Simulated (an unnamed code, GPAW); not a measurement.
# NiSeS (model structure) sheet: optical absorption

Aim: how much light one layer of NiSeS (model structure) absorbs, and at which energies. The cell was made here by substitution or stacking, whether or not such a phase is known. The cell is first relaxed with the unnamed code.

Method: DFT, RPBE, plane-wave PAW (GPAW data sets), scalar-relativistic, RPA, optical limit, in GPAW 26.7.0.

Report form: the programs' logs are mostly left out.

## Step 1: The structure

The cell holds 3 atoms: 1 Se, 1 Ni and 1 S. Its edges and angles: a = 3.572 Å, b = 3.572 Å, c = 28.733 Å, α = 90.0°, β = 90.0°, γ = 120.0°. All Pt replaced by Ni in a single layer of PtSeS. Vacuum lies along c. The height across the vacuum is the one that the program set for its solve, not the one typed.

## Step 2: Relaxation

The structure was built or cut out here, so it is relaxed before any spectrum is computed.

This step: DFT, RPBE, plane-wave PAW, default files, scalar-relativistic, relaxation (unnamed code).

input.yaml

```yaml
crystal:
  lattice:
    - [3.5723149194, 0.0, 0.0]
    - [-1.7861574597, 3.0937154705, 0.0]
    - [0.0, 0.0, 18.54275283]
  atoms:
    - { symbol: Se, position: [0.0, 0.0, 0.56651336] }
    - { symbol: Ni, position: [0.3333333333, 0.6666666667, 0.49656398], spin: 1.0 }
    - { symbol: S, position: [0.6666666667, 0.3333333333, 0.43348664] }
  periodic: [true, true, false]
magnetization:
  spin_polarized: true
kpoints:
  mp_grid: { grid: [7, 7, 1] }
scf:
  occupations: { method: fermi_dirac, width: 0.05 }
hamiltonian:
  xc: rpbe
output:
  forces: true
  stress: true
relax:
  f_tol: 0.02
  max_steps: 50
  cell: {}
```

Started as:

```bash
$ dft run input.yaml --threads 1 --pin off --max-ram 4096MiB --backend cpu --events-out ev --progress --plain --runs-dir out
```

Wall time 70 s (1 thread of Arm Neoverse V2, shared host); peak memory 0.55 GiB.

With the open boundary the program solves in a cell lengthened to 28.7 Å along the normal; volumes below are of that cell.

Relaxation path:

| step | energy less that of the first step (eV) | largest force component (eV/Å) | volume (Å³) |
| --- | --- | --- | --- |
| 1 | 0.0000 | 0.6359 | 317.55 |
| 2 | -0.0657 | 0.1911 | 309.86 |
| 3 | -0.0807 | 0.0562 | 300.51 |
| 4 | -0.0809 | 0.0042 | 300.88 |
| 5* | -0.0804 | 0.0042 | 300.88 |

Relaxation steps marked * repeat the geometry before them on a plane-wave basis chosen anew for their cell, so energy and pressure can jump there.

The run keeps the 6 symmetry operations that it works with, so distortions that break them were not tested.

| cell as run | before | after | change |
| --- | --- | --- | --- |
| a (Å) | 3.572 | 3.477 | -2.7 % |
| b (Å) | 3.572 | 3.477 | -2.7 % |

The atoms that moved most (Å, along periodic axes as changes of fractional coordinates times the final cell, across vacuum about the mean position):

| atom | dx | dy | dz | length |
| --- | --- | --- | --- | --- |
| S3 | 0.000 | 0.000 | 0.027 | 0.027 |
| Se1 | 0.000 | 0.000 | -0.017 | 0.017 |
| Ni2 | 0.000 | 0.000 | -0.009 | 0.009 |

Final coordinates:

```cif
data_structure
_symmetry_space_group_name_H-M 'P 1'
_symmetry_Int_Tables_number 1
_cell_length_a 3.4773
_cell_length_b 3.4773
_cell_length_c 28.7334
_cell_angle_alpha 90.000
_cell_angle_beta 90.000
_cell_angle_gamma 120.000
_cell_volume 300.88
loop_
_atom_site_label
_atom_site_type_symbol
_atom_site_fract_x
_atom_site_fract_y
_atom_site_fract_z
_atom_site_occupancy
Se1 Se 0.00000 0.00000 0.36499 1
Ni2 Ni 0.33333 0.66667 0.32013 1
S3 S 0.66667 0.33333 0.28067 1
```

The relaxation ends with a largest force component of 0.0042 eV/Å. The starting moments have collapsed: the run ends non-magnetic.

## Step 3: Ground state

First the ground state: is it a metal or has it a gap?

This step: DFT, RPBE, plane-wave PAW (GPAW data sets), scalar-relativistic, ground state (GPAW 26.7.0).

The cell differs from the one that the last finished run ended in (c 28.733 → 18.543 Å).

gs.py

```python
from ase import Atoms
from ase.dft.bandgap import bandgap
from gpaw import GPAW, PW, FermiDirac

atoms = Atoms(['Se', 'Ni', 'S'],
              cell=[[3.477281190888, 0.000000000029, 0.000000000000],
                    [-1.738640595469, 3.011413847396, 0.000000000000],
                    [0.000000000000, 0.000000000000, 18.542752830000]],
              scaled_positions=[[1.000000000000, 1.000000000000, 0.565333921100],
                                [0.333333333333, 0.666666666667, 0.495807080500],
                                [0.666666666667, 0.333333333333, 0.434666078900]],
              pbc=[True, True, False])
atoms.set_initial_magnetic_moments([0.0, 1.0, 0.0])
atoms.calc = GPAW(mode=PW(450), xc='RPBE', kpts={'size': (7, 7, 1), 'gamma': True},
                  occupations=FermiDirac(0.05), maxiter=150, txt='gs.txt')
print('energy (eV)', atoms.get_potential_energy())
print('Fermi level (eV)', atoms.calc.get_fermi_level())
print('valence electrons', atoms.calc.get_number_of_electrons())
print('gap (eV)', bandgap(atoms.calc, output=None)[0])
print('direct gap (eV)', bandgap(atoms.calc, direct=True, output=None)[0])
print('moments', atoms.get_magnetic_moments().round(3).tolist())
atoms.calc.write('gs.gpw')
```

Started as:

```bash
$ OMP_NUM_THREADS=1 python gs.py
```

Numbers from this step:

| Property | Result |
| --- | --- |
| energy | -14.42 eV |
| Fermi energy | -1.932 eV |
| gap on the k-mesh | 0.5082 eV |
| direct gap on the mesh | 1.066 eV |
| electrons | 28 |

There is a gap, 0.51 eV on this mesh (points off the mesh can give less), so no carriers' term is needed.

## Step 4: Bands for the response

The response needs many more empty bands than the density does.

This step: DFT, RPBE, plane-wave PAW (GPAW data sets), scalar-relativistic, bands at fixed density (GPAW 26.7.0).

nscf.py

```python
from ase.dft.bandgap import bandgap
from gpaw import GPAW, FermiDirac

calc = GPAW('gs.gpw').fixed_density(kpts={'size': (24, 24, 1), 'gamma': True}, nbands=55, convergence={'bands': 49},
                                    occupations=FermiDirac(0.001), txt='nscf.txt')
print('gap (eV)', bandgap(calc, output=None)[0])
print('direct gap (eV)', bandgap(calc, direct=True, output=None)[0])
print('top band over the Fermi level (eV)', min(calc.get_eigenvalues(kpt=k)[48] for k in range(len(calc.get_ibz_k_points()))) - calc.get_fermi_level())
calc.write('full.gpw', mode='all')
```

Started as:

```bash
$ OMP_NUM_THREADS=1 python nscf.py
```

Read-outs, printed or worked out from the files:

| Property | Result |
| --- | --- |
| gap on the k-mesh | 0.4522 eV |
| direct gap on the mesh | 0.7329 eV |

## Step 5: Dielectric function, RPA

Local fields let the induced charge screen the field inside the cell, which as a rule lowers ε, most along directions where the density is uneven.

This step: DFT, RPBE, plane-wave PAW (GPAW data sets), scalar-relativistic, RPA, optical limit (GPAW 26.7.0).

df.py

```python
from gpaw.response.df import DielectricFunction

df = DielectricFunction('full.gpw', frequencies={'type': 'nonlinear', 'domega0': 0.03, 'omega2': 8},
                        ecut=50,
                        eta=0.15,
                        nbands=49,
                        truncation='2D',
                        txt='df.txt')
for direction in ['x', 'z']:
    df.get_polarizability(xc='RPA', direction=direction, filename=f'df_{direction}.csv')
```

Started as:

```bash
$ OMP_NUM_THREADS=1 python df.py
```

Numbers from this step:

- static polarisability along x: 13.30 Å
- strongest absorbance peak: 1.264 eV
- peak absorbance: 10.59 %

Some rows of df_x.csv (energy; Re and Im without local fields; Re and Im with them):

```text
0.000000, 14.632195, -0.000000, 13.299397, -0.000000
0.460735, 16.964507, 2.334907, 15.375710, 2.073393
0.943989, 14.239781, 15.742431, 13.061414, 13.965638
1.451455, 0.332188, 13.049450, 0.660231, 11.822578
1.984998, -1.288239, 7.302103, -0.965723, 6.849845
2.546682, -1.016550, 5.320598, -0.593367, 5.018568
3.138794, -1.760661, 4.528655, -1.282135, 4.624321
3.763875, -1.837135, 2.648923, -1.818736, 2.974933
4.424758, -0.579141, 1.439843, -0.727499, 1.491510
5.124608, -0.182622, 1.676847, -0.311409, 1.702836
5.866977, -0.031391, 1.141151, -0.273005, 1.239360
6.655862, 0.980632, 1.709258, 0.631238, 1.459624
7.495775, 0.278669, 2.502403, 0.156831, 2.199811
8.391833, -0.368063, 1.533049, -0.516196, 1.340807
9.349861, -0.106327, 1.613494, -0.304900, 1.225747
10.376517, -0.317472, 1.847599, -0.258054, 1.375408
11.479449, -0.877533, 1.705433, -0.533422, 1.355475
12.667487, -1.101147, 0.997690, -0.865472, 0.836438
13.950874, -0.974995, 0.773224, -0.586260, 0.566566
15.341572, -0.860130, 0.426470, -0.546112, 0.531447
16.853625, -0.708082, 0.281168, -0.545688, 0.439481
```

Values under the direct gap are tails of Lorentzian lines. Table of absorbance of the free sheet, E ∥ x by photon energy; read off at these points:

| photon energy (eV) | absorbance of the free sheet, E ∥ x (%) |
| --- | --- |
| 0.00 | 0 |
| 0.50 | 0.793 |
| 1.00 | 8.63 |
| 1.28 | 10.6 |
| 1.50 | 9.55 |
| 2.00 | 7.89 |
| 2.50 | 7.57 |
| 3.00 | 8.32 |
| 3.10 | 8.54 |
| 3.50 | 7.28 |
| 4.00 | 4.99 |
| 4.50 | 4.09 |
| 5.00 | 5.16 |
| 5.12 | 5.26 |
| 5.50 | 4.56 |
| 6.00 | 3.73 |
| 6.50 | 4.85 |
| 7.00 | 7.32 |
| 7.50 | 9.49 |
| 8.00 | 8.62 |
| 8.50 | 6.64 |
| 9.00 | 7.10 |
| 9.50 | 6.91 |
| 10.00 | 7.35 |
| 10.50 | 8.41 |
| 11.00 | 8.45 |
| 11.50 | 9.00 |
| 12.00 | 8.60 |
| 12.50 | 6.81 |
| 13.00 | 5.43 |
| 13.50 | 4.86 |
| 14.00 | 4.80 |
| 14.50 | 5.16 |
| 15.00 | 4.94 |
| 15.50 | 4.81 |
| 16.00 | 4.80 |
| 16.50 | 4.95 |
| 17.00 | 4.42 |
| 17.50 | 3.96 |
| 18.00 | 3.51 |

Values under the direct gap are tails of Lorentzian lines. Table of Im polarisability per area by photon energy; read off at these points:

| photon energy (eV) | E ∥ x (Å) | E ∥ z (Å) |
| --- | --- | --- |
| 0.00 | 0 | 0 |
| 0.50 | 2.51 | 0.00197 |
| 1.00 | 14.9 | 0.00807 |
| 1.11 | 15.8 | 0.0101 |
| 1.50 | 11.1 | 0.0296 |
| 2.00 | 6.74 | 0.0436 |
| 2.50 | 5.15 | 0.0332 |
| 3.00 | 4.76 | 0.0532 |
| 3.50 | 3.53 | 0.0263 |
| 4.00 | 2.06 | 0.0145 |
| 4.50 | 1.49 | 0.0228 |
| 5.00 | 1.71 | 0.0394 |
| 5.50 | 1.36 | 0.0874 |
| 6.00 | 1.01 | 0.0790 |
| 6.50 | 1.23 | 0.0915 |
| 7.00 | 1.77 | 0.135 |
| 7.50 | 2.20 | 0.143 |
| 8.00 | 1.86 | 0.138 |
| 8.50 | 1.32 | 0.111 |
| 9.00 | 1.34 | 0.101 |
| 9.50 | 1.23 | 0.0980 |
| 10.00 | 1.25 | 0.119 |
| 10.50 | 1.38 | 0.135 |
| 11.00 | 1.32 | 0.154 |
| 11.50 | 1.35 | 0.153 |
| 12.00 | 1.23 | 0.181 |
| 12.50 | 0.920 | 0.170 |
| 13.00 | 0.695 | 0.199 |
| 13.50 | 0.595 | 0.212 |
| 14.00 | 0.567 | 0.201 |
| 14.50 | 0.590 | 0.203 |
| 15.00 | 0.545 | 0.200 |
| 15.50 | 0.512 | 0.238 |
| 16.00 | 0.495 | 0.262 |
| 16.50 | 0.496 | 0.256 |
| 17.00 | 0.428 | 0.280 |
| 17.50 | 0.370 | 0.353 |
| 17.83 | 0.329 | 0.388 |
| 18.00 | 0.318 | 0.379 |

The Re polarisability per area by photon energy:

| photon energy (eV) | E ∥ x (Å) | E ∥ z (Å) |
| --- | --- | --- |
| 0.0 | 13.3 | 0.371 |
| 0.5 | 15.8 | 0.374 |
| 1.0 | 11.6 | 0.381 |
| 1.5 | 0.521 | 0.393 |
| 2.0 | -0.926 | 0.354 |
| 2.5 | -0.608 | 0.364 |
| 3.0 | -0.737 | 0.355 |
| 3.5 | -1.27 | 0.344 |
| 4.0 | -1.56 | 0.367 |
| 4.5 | -0.625 | 0.388 |
| 5.0 | -0.204 | 0.417 |
| 5.5 | -0.348 | 0.396 |
| 6.0 | -0.188 | 0.385 |
| 6.5 | 0.606 | 0.411 |
| 7.0 | 0.466 | 0.400 |
| 7.5 | 0.148 | 0.375 |
| 8.0 | -0.512 | 0.338 |
| 8.5 | -0.440 | 0.338 |
| 9.0 | -0.278 | 0.352 |
| 9.5 | -0.261 | 0.372 |
| 10.0 | -0.210 | 0.396 |
| 10.5 | -0.322 | 0.396 |
| 11.0 | -0.417 | 0.387 |
| 11.5 | -0.545 | 0.393 |
| 12.0 | -0.807 | 0.396 |
| 12.5 | -0.878 | 0.385 |
| 13.0 | -0.799 | 0.408 |
| 13.5 | -0.660 | 0.381 |
| 14.0 | -0.577 | 0.393 |
| 14.5 | -0.541 | 0.389 |
| 15.0 | -0.538 | 0.417 |
| 15.5 | -0.541 | 0.432 |
| 16.0 | -0.499 | 0.427 |
| 16.5 | -0.549 | 0.430 |
| 17.0 | -0.551 | 0.483 |
| 17.5 | -0.536 | 0.465 |
| 18.0 | -0.507 | 0.418 |

## Step 6: Results

| Property | Result |
| --- | --- |
| static polarisability along x | 13.3 Å |
| strongest absorbance peak | 1.26 eV |
| peak absorbance | 10.6 % |

In words: At this level (RPBE, RPA) the NiSeS sheet has a static in-plane polarisability of 13.30 Å and absorbs 7.7 % of green light at normal incidence. In the base run the highest peak of the absorbance is 10.6 % of normally incident light, at 1.26 eV (E ∥ x, up to 18 eV). On the mesh the gap is 0.45 eV and the least direct gap 0.73 eV, so on this mesh the band edges lie at different points. Excitons and phonon-assisted transitions are missing; RPBE gaps are as a rule too small, which pulls the onset down and the polarisability up. The magnetic state comes from one start and need not be the lowest. The sum runs over mesh points, so small or evenly spaced maxima can still be ripples of the mesh. The curves end at 18 eV, about where the summed bands run out. GPAW gives the polarisability directly, with the Coulomb interaction cut off across the sheet. In this version of GPAW the matrix elements of the optical limit are incomplete, which can lower ε − 1 by up to a tenth where first-row anions or d states rule, and shift it by more in d metals.

[Machine, clock and banner lines and Python warnings are left out of the logs.]

[Logs are printed without paths, hosts, clocks, repeated set-up lines and the standing remarks that a program may print on its own settings, such as how far it seeks lower states.]

[Hosts, paths, dates, database ids (printed as entryN), source tags and the programs' standing remarks are cut or masked in the printed files.]
